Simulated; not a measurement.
Consider GdCo5, space group P6/mmm.

The structure is hexagonal, space group P6/mmm (No. 191). Conventional cell: a = 4.960 Å, b = 4.960 Å, c = 3.989 Å, α = 90.00°, β = 90.00°, γ = 120.00°. Gd has 18 Co at 2.86 to 3.18 Å nearest. Nearest to Co lie 8 Co at 2.46 to 2.48 Å and 4 Gd at 3.18 Å. Nearest to Co lie 9 Co at 2.46 to 2.86 Å and 3 Gd at 2.86 Å. Farther neighbours are not listed.

```xyz
12
Lattice="4.9600 0.0000 0.0000 -2.4800 4.2955 0.0000 0.0000 0.0000 7.9780" Properties=species:S:1:pos:R:3 pbc="T T T"
Gd    0.0000    0.0000    0.0000
Gd    0.0000    0.0000    3.9890
Co    2.4800    0.0000    1.9945
Co    2.4800    0.0000    5.9835
Co    1.2400    2.1477    1.9945
Co    1.2400    2.1477    5.9835
Co   -1.2400    2.1477    1.9945
Co   -1.2400    2.1477    5.9835
Co    0.0000    2.8637    0.0000
Co    0.0000    2.8637    3.9890
Co    2.4800    1.4318    0.0000
Co    2.4800    1.4318    3.9890
```

Method: PBEsol with U = 6 eV on Gd f; plane-wave spin-polarised DFT, collinear, default PAW files, self-consistent single point. Run with cutoff 420 eV, 8×8×4 k-mesh, Fermi-Dirac occupations, smearing width 0.15 eV, initial order antiferro q=(0,0,1/2) +-+-+-+--+-+, supercell matrix ([1, 0, 0], [0, 1, 0], [0, 0, 2]), start orbitals atoms, PAW set soft 2, starting moments 7 -7 2 -2 2 -2 2 -2 -2 2 -2 2 μB. Functional: PBEsol with U = 6 eV on Gd f. The cell is a database entry; whether it is the phase that this substance takes at low temperature was not checked, so the results belong to this structure alone. The 4f shell is half filled, so it carries no orbital moment to first order.

In doubt: warnings of the run leave room for a lower electronic state, so energies may not be the lowest and differences between runs may mislead.

Q: What does the calculation give for the site moment?

By Hund's rule a half-filled 4f shell holds seven parallel spins, so Gd carries about 7 μB. Opposed moments of equal size cancel, so the cell has no net moment. Symmetry leaves 3 kinds of site among the 12 atoms, and equivalent atoms carry values of equal size. Of the site moment by atom, the largest in size is 7.05 μB, on Gd1.

Site moment by atom:

```
atom  site moment (μB)
 Gd1              7.05
 Gd2             -7.05
 Co3              1.25
 Co4             -1.25
 Co5              1.25
 Co6             -1.25
 Co7              1.25
 Co8             -1.25
 Co9             -1.14
Co10              1.14
Co11             -1.14
Co12              1.14
```

Run time: 4 min on 4 threads of Arm Neoverse V1, shared host (SCF, PBEsol+U, spin-polarised, GdCo5, 12 atoms, k-mesh 8×8×4, cutoff 420 eV).

[Logs and program files are shortened in this print: banners, set-up blocks, solver, clock and traceback lines can be left out without a mark of their own.]

[Logs are printed without paths, hosts, clocks, repeated set-up lines and the standing remarks that a program may print on its own settings, such as how far it seeks lower states.]

[Hosts, paths, dates, database ids (printed as entryN), source tags and the programs' standing remarks are cut or masked in the printed files.]

[Where a cell is said to come from a database of computed structures, the database is the Materials Project.]
